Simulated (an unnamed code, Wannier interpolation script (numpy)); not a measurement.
# TePb: Hall response under strain

How sensitive is the Hall response of TePb to the lattice?

Program: the unnamed code. Level of theory: LDA, plane waves, spinors with spin–orbit coupling; Wannier interpolation. Results are calculated unless marked as measured.

## Step 1: Set-up

Symmetry: Fm-3m, No. 225, cubic system. Conventional cell: a = 6.462 Å, b = 6.462 Å, c = 6.462 Å, α = 90.00°, β = 90.00°, γ = 90.00°. Te has 6 Pb at 3.23 Å nearest. Nearest to Pb lie 6 Te at 3.23 Å. Farther neighbours and most contacts between anions are not listed.

Coordinates:

```cif
data_structure
_symmetry_space_group_name_H-M 'Fm-3m'
_symmetry_Int_Tables_number 225
_cell_length_a 6.4620
_cell_length_b 6.4620
_cell_length_c 6.4620
_cell_angle_alpha 90.000
_cell_angle_beta 90.000
_cell_angle_gamma 90.000
_cell_volume 269.84
loop_
_atom_site_label
_atom_site_type_symbol
_atom_site_symmetry_multiplicity
_atom_site_Wyckoff_symbol
_atom_site_fract_x
_atom_site_fract_y
_atom_site_fract_z
_atom_site_occupancy
Te1 Te 4 b 0.50000 0.00000 0.00000 1
Pb1 Pb 4 a 0.00000 0.00000 0.00000 1
```

The cell is taken from the Crystallography Open Database. 

## Step 2: The state with spin–orbit coupling, the unnamed code

A spin Hall current needs spin–orbit coupling here, so the states are spinors from the start. The run fixes the density and the energy scale for the windows of the Wannier step. A path through the zone is solved too, as a test for the model.

File input.yaml:

```yaml
crystal:
  lattice:
    - [0.0, 3.231, 3.231]
    - [3.231, 0.0, 3.231]
    - [3.231, 3.231, 0.0]
  atoms:
    - { symbol: Te, position: [0.5, 0.5, 0.5] }
    - { symbol: Pb, position: [0.0, 0.0, 0.0] }
kpoints:
  mp_grid: { grid: [6, 6, 6] }
  band_path:
    path:
      - [0.0, 0.0, 0.0]
      - [0.5, 0.0, 0.5]
      - [0.625, 0.25, 0.625]
      - [0.375, 0.375, 0.75]
      - [0.0, 0.0, 0.0]
      - [0.5, 0.5, 0.5]
    npoints: 15
scf:
  occupations: { method: fermi_dirac, width: 0.05 }
  n_extra_bands: 8
  max_iter: 120
hamiltonian:
  xc: lda
magnetization:
  noncollinear: true
  spin_orbit: true
output:
  write_bands: true
  eigenvalues: true
checkpoint:
  write: ck
```

Started as:

```bash
> dft run input.yaml --threads 2 --pin off --max-ram 5120MiB --backend cpu --events-out ev --progress --plain --runs-dir out
```

Numbers of over 12 decimals in the logs are rounded to 6 here.

What it wrote:

```text
scf.n_extra_bands = 8 over 30 filled bands (N_el = 30.0): the run solves 38 bands
Engine: dft, aarch64-unknown-linux-gnu
Pseudopotentials: kind: paw_fr
Pseudopotential: Te, paw_fr, valence charge 16, recommended cutoff 420 eV (normal), Te.paw#standard-fr
Pseudopotential: Pb, paw_fr, valence charge 14, recommended cutoff 420 eV (normal), Pb.paw#standard-fr
Functional definition: SPW92
[...]
k-point 0: bands = [... 26 lower, 7.3245, 7.3245, 7.3245, 7.3245, 10.8237, 10.8237, 12.9838, 12.9838, ... 4 higher]
  k-point 1: bands = [... 26 lower, 7.3806, 7.3806, 7.5894, 7.5894, 10.1035, 10.1035, 11.7042, 11.7042, ... 4 higher]
  k-point 2: bands = [... 26 lower, 7.5556, 7.5556, 8.0384, 8.0384, 8.9485, 8.9485, 10.2328, 10.2328, ... 4 higher]
  k-point 15: bands = [... 26 lower, 4.8818, 4.8818, 7.0664, 7.0664, 10.8414, 10.8414, 12.6730, 12.6730, ... 4 higher]
[key lines of the parts left out:]
SCF converged after 8 iterations
Magnetization: |M| = 0.0000 μB,  M = (+0.0000, +0.0000, +0.0000) μB
Free energy (F): -18469.595064 eV
Fermi energy:    8.362085 eV
```

Elapsed: 28 s, on 2 threads of Arm Neoverse N1, shared host; peak memory 0.54 GiB; 55 s of CPU time.

This step gave:

- Fermi energy: 8.362 eV
- gap, the smaller of mesh and path: 0.153 eV

The run, held to time reversal, converged; its Fermi energy lies at 8.36 eV on this program's zero.

## Step 3: Wannier functions

Hall sums need up to millions of k-points, far too many to solve directly. Wannier functions carry the Hamiltonian from a coarse mesh to any point. States in the frozen window are kept exactly on the mesh, and the wide outer window gives the s and p orbitals states to project on.

Trial orbitals: Te 5s, Te 5p, Pb 6s and Pb 6p (16 spinor functions). The windows are counted from 8.34 eV, midway between the highest filled and the lowest empty state of the run before: outer to 11.1 eV above it, frozen to 1.4 eV.

input.yaml, the sections that differ from step 2:

```yaml
kpoints:
  mp_grid: { grid: [6, 6, 6] }
checkpoint:
  read: ck
output:
  wannier:
    kmesh: [4, 4, 4]
    projections:
      - { species: Te, l: s, shell: 5 }
      - { species: Te, l: p, shell: 5 }
      - { species: Pb, l: s, shell: 6 }
      - { species: Pb, l: p, shell: 6 }
    seedname: w
    disentanglement: { window: [-3.88, 19.4], frozen_window: [-3.88, 9.73] }
# crystal, scf, hamiltonian, magnetization: as in step 2
```

What it wrote:

```text
[...]
Crystal: 2 atoms, lattice volume = 67.459 Å³
Basis set: ecut = 420 eV, 1363 PW (Γ)
Bands: 38, of which v1, the nominal top of the filled ones, is band 30 counted from 1 (29 counted from 0)
Symmetry: 48 space group operations + 48 with time reversal
[...]
k-points: 16 of 216
Projection manifold: j_resolved (fully-relativistic pseudo-atomic orbitals)
[...]
k-point 0: bands = [... 26 lower, 7.3245, 7.3245, 7.3245, 7.3245, 10.8237, 10.8237, 12.9838, 12.9838, ... 4 higher]
  k-point 1: bands = [... 26 lower, 7.3806, 7.3806, 7.5894, 7.5894, 10.1035, 10.1035, 11.7041, 11.7041, ... 4 higher]
  k-point 2: bands = [... 26 lower, 7.5556, 7.5556, 8.0384, 8.0384, 8.9485, 8.9485, 10.2328, 10.2328, ... 4 higher]
  k-point 15: bands = [... 26 lower, 4.8818, 4.8818, 7.0664, 7.0664, 10.8414, 10.8414, 12.6730, 12.6730, ... 4 higher]
[key lines of the parts left out:]
SCF converged after 3 iterations
Magnetization: |M| = 0.0000 μB,  M = (+0.0000, +0.0000, +0.0000) μB
Free energy (F): -18469.595064 eV
Fermi energy:    8.362089 eV
```

Wall time 38 s (2 threads); peak memory 0.63 GiB.

The run warns that some states missed the solver's threshold; the test on the path below shows whether that reached the model.

The run wrote the overlaps, projections and energies for the next step.

## Step 4: Sums over the zone

Now the model is summed over the zone. Several meshes show the convergence; the finer ones use the symmetry of the state to skip equivalent points.

A script picks the subspace from the projections, lowers the spread by a short descent, and takes spin and orbital operators from the orthonormalised projections. Pairs of states closer than 0.02 eV are damped in the spin and orbital sums (the key broadening serves the optics alone). Meshes are rounded to multiples of the Wannier mesh, and the results are averaged over the point group, which imposes its zeros and equalities. The tops of the windows are set anew from the energies on the Wannier mesh. 

File berry.in:

```
seed = w
model = projections
fermi_energy = 8.33481
temperature = 300
threads = 2
meshes = 28 28 28  56 56 56  84 84 84
reduce_mesh = true
outer_window = -3.88 16.48
frozen_window = -3.88 9.98
subspace_iterations = 15
spread_steps = 150
start = atomic
broadening = 0.1
bands_file = bands.tsv
path = 0 0 0  0.5 0 0.5  0.625 0.25 0.625  0.375 0.375 0.75  0 0 0  0.5 0.5 0.5
check_window = 1.58
```

Started as:

```bash
> python berry.py berry.in
```

What it wrote:

```text
Wannier interpolation of Berry-phase quantities

 bands 50, functions 16, k-points 64 (4 4 4), neighbours 8
 states in the outer window: 16 to 26; frozen: 10 to 14
 subspace: Omega_I = 26.7664 A^2 after 8 iterations; least singular value of the projections 5.23e-01; spread descent 14 steps; share on the trial orbitals 0.9993
 total spread 37.7912 A^2
   n      centre (A)                     spread (A^2)
   1    3.2310    3.2310    3.2310     1.3672
   2    3.2310    3.2310    3.2310     1.3672
   3    3.2310    3.2310    3.2310     2.2614
   4    3.2310    3.2310    3.2310     2.2614
   5    3.2310    3.2310    3.2310     2.2614
   6    3.2310    3.2310    3.2310     2.2614
[...]
sums are averaged over 96 operations of the point group (48 with time reversal)

 bands on the path within 1.58 eV of the Fermi level: miss against the run's own, r.m.s. 19.4 meV, largest 69 meV (456 levels)
 model ready after 2 s

 anomalous Hall conductivity at the Fermi level (S/cm)
   mesh            T = 0: yz          zx          xy    |  T: yz          zx          xy       seconds   points summed
   28   28   28          0.0         0.0         0.0  |         0.0         0.0         0.0      11.6     21952
   56   56   56          0.0         0.0         0.0  |         0.0         0.0         0.0       3.8      6656
   84   84   84          0.0         0.0         0.0  |         0.0         0.0         0.0       9.8     18304
 mesh 28 28 28: spin Hall z:xy x:yz y:zx     201.9     201.9     201.9; orbital     -21.4     -21.4     -21.4; Nernst   0.000   0.000   0.000
 mesh 56 56 56: spin Hall z:xy x:yz y:zx     207.0     207.0     207.0; orbital     -25.0     -25.0     -25.0; Nernst   0.000   0.000   0.000
 mesh 84 84 84: spin Hall z:xy x:yz y:zx     205.3     205.3     205.3; orbital     -23.8     -23.8     -23.8; Nernst   0.000   0.000   0.000
 largest part removed by the averaging on the shifted mesh 28 28 28 (noise of model and mesh): ahc 0, shc 5, ohc 9

 at the Fermi level, T = 300 K: states below 10.000, density of states 0.015 /eV a cell
[...]
plasma energies xx yy zz (eV):    0.254    0.254    0.254
[...]
spin Hall conductivity ((hbar/e) S/cm); rows current, columns field
   x         0.0        0.0        0.0
             0.0        0.0      205.3
             0.0     -205.3        0.0
   y         0.0        0.0     -205.3
             0.0        0.0        0.0
           205.3        0.0        0.0
   z         0.0      205.3        0.0
          -205.3        0.0        0.0
             0.0        0.0        0.0
 orbital (atom-centred) Hall conductivity ((hbar/e) S/cm); rows current, columns field
   x         0.0        0.0        0.0
             0.0        0.0      -23.8
             0.0       23.8        0.0
   y         0.0        0.0       23.8
             0.0        0.0        0.0
           -23.8        0.0        0.0
   z         0.0      -23.8        0.0
            23.8        0.0        0.0
             0.0        0.0        0.0
[...]
done after 27 s
```

Run time: 27 s. Hardware: 2 threads; peak memory 0.15 GiB.

The model follows the run's bands within 1.58 eV of the Fermi energy to 19 meV r.m.s. and 69 meV at worst, inside the 50 and 400 meV that were set as limits.

On the meshes from coarse to fine the spin Hall component z:xy at 300 K reads 202, 207 and 205 (hbar/e) S/cm. The last step changes it by under 1 %, so at the Fermi energy the sum has settled for this model.

T = 300 K, mesh [84, 84, 84]. The spin Hall conductivity, z:xy = x:yz = y:zx by shift of the Fermi energy, zero at the neutral filling:

shift of the Fermi energy (eV), spin Hall conductivity, z:xy = x:yz = y:zx ((hbar/e) S/cm) and a bar from the least value:
```
    -1.50        433 ###########################
    -1.40        448 ############################
    -1.30        457 #############################
    -1.20        463 ##############################
    -1.10        468 ##############################
    -1.00        436 ###########################
    -0.90        427 ##########################
    -0.80        438 ###########################
    -0.65        423 ##########################
    -0.55        401 ########################
    -0.45        373 ######################
    -0.35        323 #################
    -0.25        260 ############
    -0.15        206 #######
    -0.05        206 #######
     0.00        205 #######
     0.05        201 #######
     0.15        164 ####
     0.25        132 #
     0.35        120 
     0.45        123 
     0.55        135 #
     0.65        155 ###
     0.80        193 ######
     0.90        208 ########
     1.00        216 ########
     1.10        218 ########
     1.20        216 ########
     1.30        214 ########
     1.40        216 ########
     1.50        219 ########
```

## Step 5: The state with spin–orbit coupling, the unnamed code

The cell is changed (axial strain +0.080, counted from the unstrained cell), and the chain is run anew.

The cell differs from the one that the last finished run ended in (a 4.569 → 4.674 Å, b 4.569 → 4.674 Å, c 4.569 → 4.397 Å, α 60.0 → 61.9°, β 60.0 → 61.9°, γ 60.0 → 56.1°).

input.yaml, the sections that differ from step 3:

```yaml
crystal:
  lattice:
    - [0.0, 3.1090312, 3.48948]
    - [3.1090312, 0.0, 3.48948]
    - [3.1090312, 3.1090312, 0.0]
  atoms:
    - { symbol: Te, position: [0.5, 0.5, 0.5] }
    - { symbol: Pb, position: [0.0, 0.0, 0.0] }
kpoints:
  mp_grid: { grid: [6, 6, 6] }
  band_path:
    path:
      - [0.0, 0.0, 0.0]
      - [0.0, 0.5, 0.5]
      - [0.25, 0.75, 0.5]
      - [0.0, 0.5, 0.0]
      - [0.0, 0.0, 0.0]
      - [0.5, 0.5, 0.0]
    npoints: 15
output:
  write_bands: true
  eigenvalues: true
checkpoint:
  write: ck
# scf, hamiltonian, magnetization: as in step 3
```

Started as:

```bash
> dft run input.yaml --threads 2 --pin off --max-ram 5120MiB --backend cpu --events-out ev --progress --plain --runs-dir out
```

What it wrote:

```text
[...]
Crystal: 2 atoms, lattice volume = 67.459 Å³
Basis set: ecut = 420 eV, 1323 PW (Γ)
Bands: 38, of which v1, the nominal top of the filled ones, is band 30 counted from 1 (29 counted from 0)
Symmetry: 16 space group operations + 16 with time reversal
[...]
k-points: 30 of 216
Projection manifold: j_resolved (fully-relativistic pseudo-atomic orbitals)
[...]
k-point 0: bands = [... 26 lower, 6.9775, 6.9775, 7.7034, 7.7034, 10.3901, 10.3901, 12.8840, 12.8840, ... 4 higher]
  k-point 1: bands = [... 26 lower, 7.2780, 7.2780, 7.6821, 7.6821, 9.7629, 9.7629, 11.7548, 11.7548, ... 4 higher]
  k-point 2: bands = [... 26 lower, 7.4858, 7.4858, 8.0709, 8.0709, 8.8442, 8.8442, 10.2936, 10.2936, ... 4 higher]
  k-point 29: bands = [... 26 lower, 5.1933, 5.1933, 5.9929, 5.9929, 11.9049, 11.9049, 12.9912, 12.9912, ... 4 higher]
[key lines of the parts left out:]
SCF converged after 8 iterations
Magnetization: |M| = 0.0000 μB,  M = (+0.0000, +0.0000, +0.0000) μB
Free energy (F): -18469.446520 eV
Fermi energy:    8.533244 eV
```

Elapsed: 34 s, on 2 threads; peak memory 0.56 GiB; 66 s of CPU time.

This step gave:

```
Fermi energy                      : 8.533 eV
gap, the smaller of mesh and path : 0.301 eV
```

The run, held to time reversal, converged; its Fermi energy lies at 8.53 eV on this program's zero.

## Step 6: Overlaps and projections

The Wannier step is made anew for this run.

Trial orbitals: Te 5s, Te 5p, Pb 6s and Pb 6p (16 spinor functions). The windows are counted from 8.48 eV, midway between the highest filled and the lowest empty state of the run before: outer to 11.6 eV above it, frozen to 1.4 eV.

input.yaml, the sections that differ from step 5:

```yaml
kpoints:
  mp_grid: { grid: [6, 6, 6] }
checkpoint:
  read: ck
output:
  wannier:
    kmesh: [4, 4, 4]
    projections:
      - { species: Te, l: s, shell: 5 }
      - { species: Te, l: p, shell: 5 }
      - { species: Pb, l: s, shell: 6 }
      - { species: Pb, l: p, shell: 6 }
    seedname: w
    disentanglement: { window: [-3.95, 20.03], frozen_window: [-3.95, 9.88] }
# crystal, scf, hamiltonian, magnetization: as in step 5
```

What it wrote:

```text
[...]
Crystal: 2 atoms, lattice volume = 67.459 Å³
Basis set: ecut = 420 eV, 1323 PW (Γ)
Bands: 38, of which v1, the nominal top of the filled ones, is band 30 counted from 1 (29 counted from 0)
Symmetry: 16 space group operations + 16 with time reversal
[...]
k-points: 30 of 216
Projection manifold: j_resolved (fully-relativistic pseudo-atomic orbitals)
[...]
k-point 0: bands = [... 26 lower, 6.9776, 6.9776, 7.7034, 7.7034, 10.3901, 10.3901, 12.8841, 12.8841, ... 4 higher]
  k-point 1: bands = [... 26 lower, 7.2781, 7.2781, 7.6821, 7.6821, 9.7630, 9.7630, 11.7548, 11.7548, ... 4 higher]
  k-point 2: bands = [... 26 lower, 7.4858, 7.4858, 8.0710, 8.0710, 8.8442, 8.8442, 10.2936, 10.2936, ... 4 higher]
  k-point 29: bands = [... 26 lower, 5.1934, 5.1934, 5.9930, 5.9930, 11.9049, 11.9049, 12.9913, 12.9913, ... 4 higher]
[key lines of the parts left out:]
SCF converged after 3 iterations
Magnetization: |M| = 0.0000 μB,  M = (+0.0000, +0.0000, +0.0000) μB
Free energy (F): -18469.446520 eV
Fermi energy:    8.533291 eV
```

Wall time 55 s (2 threads); peak memory 0.63 GiB.

The run warns that some states missed the solver's threshold; the test on the path below shows whether that reached the model.

The run wrote the overlaps, projections and energies for the next step.

## Step 7: Sums over the zone

The script again builds its own model from the overlaps and sums it.

File berry.in:

```
seed = w
model = projections
fermi_energy = 8.48284
temperature = 300
threads = 2
meshes = 28 28 28  56 56 56  84 84 84
reduce_mesh = true
outer_window = -3.95 17.38
frozen_window = -3.95 10.13
subspace_iterations = 15
spread_steps = 150
start = atomic
broadening = 0.1
bands_file = bands.tsv
path = 0 0 0  -0 0.5 0.5  0.25 0.75 0.5  -0 0.5 0  0 0 0  0.5 0.5 0
check_window = 1.63
```

Started as:

```bash
> python berry.py berry.in
```

What it wrote:

```text
Wannier interpolation of Berry-phase quantities

 bands 50, functions 16, k-points 64 (4 4 4), neighbours 10
 states in the outer window: 18 to 28; frozen: 10 to 14
 subspace: Omega_I = 26.2162 A^2 after 14 iterations; least singular value of the projections 4.78e-01; spread descent 15 steps; share on the trial orbitals 0.9978
 total spread 37.1524 A^2
   n      centre (A)                     spread (A^2)
   1    3.1090    3.1090    3.4895     1.3753
   2    3.1090    3.1090    3.4895     1.3753
   3    3.1090    3.1090    3.4895     2.2531
   4    3.1090    3.1090    3.4895     2.2531
   5    3.1090    3.1090    3.4895     2.2329
   6    3.1090    3.1090    3.4895     2.2329
[...]
sums are averaged over 32 operations of the point group (16 with time reversal)

 bands on the path within 1.63 eV of the Fermi level: miss against the run's own, r.m.s. 26.2 meV, largest 146 meV (532 levels)
 model ready after 2 s

 anomalous Hall conductivity at the Fermi level (S/cm)
   mesh            T = 0: yz          zx          xy    |  T: yz          zx          xy       seconds   points summed
   28   28   28          0.0         0.0         0.0  |         0.0         0.0         0.0      11.4     21952
   56   56   56          0.0         0.0         0.0  |         0.0         0.0         0.0       8.2     15616
   84   84   84          0.0         0.0         0.0  |         0.0         0.0         0.0      24.3     46464
 mesh 28 28 28: spin Hall z:xy x:yz y:zx     669.6     223.1     230.4; orbital    -215.1      38.3    -138.5; Nernst   0.000   0.000   0.000
 mesh 56 56 56: spin Hall z:xy x:yz y:zx     671.8     223.5     231.1; orbital    -218.0      37.9    -138.7; Nernst   0.000   0.000   0.000
 mesh 84 84 84: spin Hall z:xy x:yz y:zx     671.0     223.3     230.9; orbital    -216.8      38.1    -138.4; Nernst   0.000   0.000   0.000
 largest part removed by the averaging on the shifted mesh 28 28 28 (noise of model and mesh): ahc 0, shc 2, ohc 7

 at the Fermi level, T = 300 K: states below 9.991, density of states 0.103 /eV a cell
[...]
plasma energies xx yy zz (eV):    1.685    1.685    0.378
[...]
spin Hall conductivity ((hbar/e) S/cm); rows current, columns field
   x         0.0        0.0        0.0
             0.0        0.0      223.3
             0.0     -230.9        0.0
   y         0.0        0.0     -223.3
             0.0        0.0        0.0
           230.9        0.0        0.0
   z         0.0      671.0        0.0
          -671.0        0.0        0.0
             0.0        0.0        0.0
 orbital (atom-centred) Hall conductivity ((hbar/e) S/cm); rows current, columns field
   x         0.0        0.0        0.0
             0.0        0.0       38.1
             0.0      138.4        0.0
   y         0.0        0.0      -38.1
             0.0        0.0        0.0
          -138.4        0.0        0.0
   z         0.0     -216.8        0.0
           216.8        0.0        0.0
             0.0        0.0        0.0
[...]
done after 46 s
```

Elapsed: 47 s, on 2 threads; peak memory 0.18 GiB; 90 s of CPU time.

The model follows the run's bands within 1.63 eV of the Fermi energy to 26 meV r.m.s. and 146 meV at worst, inside the 50 and 400 meV that were set as limits.

On the meshes from coarse to fine the spin Hall component z:xy at 300 K reads 670, 672 and 671 (hbar/e) S/cm. The last step changes it by under 1 %, so at the Fermi energy the sum has settled for this model.

(Continued in part 2 of 2.)

[Logs and program files are shortened in this print: banners, set-up blocks, solver, clock and traceback lines can be left out without a mark of their own.]

[Logs are printed without paths, hosts, clocks, repeated set-up lines and the standing remarks that a program may print on its own settings, such as how far it seeks lower states.]

[Hosts, paths, dates, database ids (printed as entryN), source tags and the programs' standing remarks are cut or masked in the printed files.]

[Where a cell is said to come from a database of computed structures, the database is the Materials Project.]

[Lattice constants of own cells that a recipe calls measured were typed without a cited source.]
